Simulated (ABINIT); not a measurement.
Mg2Ge (Fm-3m), treated twice.

The database entry behind the starting cell differs from later determinations by our own check (0.1 to 0.3 % short, probably kX units), so it need not match the best structure at ambient conditions.

The structure is cubic, space group Fm-3m (No. 225). Conventional cell: a = 6.378 Å, b = 6.378 Å, c = 6.378 Å, α = 90.00°, β = 90.00°, γ = 90.00°. Nearest to Mg lie 4 Ge at 2.76 Å. Nearest to Ge lie 8 Mg at 2.76 Å. Farther neighbours are not listed.

```
Mg Ge
1.0
     0.00000    3.18900    3.18900
     3.18900    0.00000    3.18900
     3.18900    3.18900    0.00000
Mg Ge
2 1
Direct
  0.25000 0.25000 0.25000
  0.75000 0.75000 0.75000
  0.00000 0.00000 0.00000
```

The cell and positions come from the Crystallography Open Database and are kept as given unless a step says otherwise.

The first (ABINIT, G0W0 on PBE, norm-conserving files, 4×4×4 mesh, 142 bands, screening to 130.6 eV, Godby-Needs plasmon pole) moved the gap on the mesh from 0.13 eV to 0.45 eV.

What gap does the second give (ABINIT, evGW on PBE, norm-conserving files, 4×4×4 mesh, 142 bands, screening to 130.6 eV, Godby-Needs plasmon pole, carried to self-consistency)?

0.56 eV, that is +0.11 eV from the first. Updating W too weakens the screening and widens the gap further.

The 4×4×4 mesh is coarse for this cell, which bears on the long-range parts of exchange and screening.

The RPA ε∞ on this mesh reaches over 25; with a narrow direct gap a coarse mesh can overstate it, and the correction is then too small.

Measured cost of this study's runs, whether or not they are used above (ABINIT, PBE, Mg2Ge, 3 atoms, cutoff 56 Ha), all on 4 MPI ranks of Intel Xeon 6975P-C (Granite Rapids), shared host:

| run | k-mesh | bands | screening cutoff | frequencies | runs | wall time |
| --- | --- | --- | --- | --- | --- | --- |
| SCF | 6×6×6 | – | – | – | 1 | 28 s |
| states at fixed density | 4×4×4 | 156 | – | – | 1 | 87 s |
| screening | 4×4×4 | 142 | 4.8 Ha | plasmon pole | 1 | 2.1 min |
| G0W0 self-energy | 4×4×4 | 142 | 4.8 Ha | plasmon pole | 1 | 15 s |
| screening, one cycle | 4×4×4 | 142 | 4.8 Ha | plasmon pole | 4 | 22 s to 1.8 min each |
| evGW self-energy, one cycle | 4×4×4 | 142 | 4.8 Ha | plasmon pole | 2 | 2.2 min each |

Each time is that of one step. Some steps read the files of earlier runs, which need not all be listed here.

[Paths, hosts, dates, memory and timing lines, banners, echoed tables and standing remarks are left out of the program output.]

[Logs are printed without paths, hosts, clocks, repeated set-up lines and the standing remarks that a program may print on its own settings, such as how far it seeks lower states.]

[Runs of the session that timed out or met a known fault of the program may be left out.]

[Hosts, paths, dates, database ids (printed as entryN), source tags and the programs' standing remarks are cut or masked in the printed files.]

[G0W0 gaps are taken among the corrected bands and points alone; a level outside them can change the order at an edge.]

[Where the unnamed code stands beside ABINIT at settings called matched, ABINIT's density can come from a denser mesh and the files from another edition; pairs whose starting gaps differed by over 0.03 eV were left out, so agreement reads better than it is.]
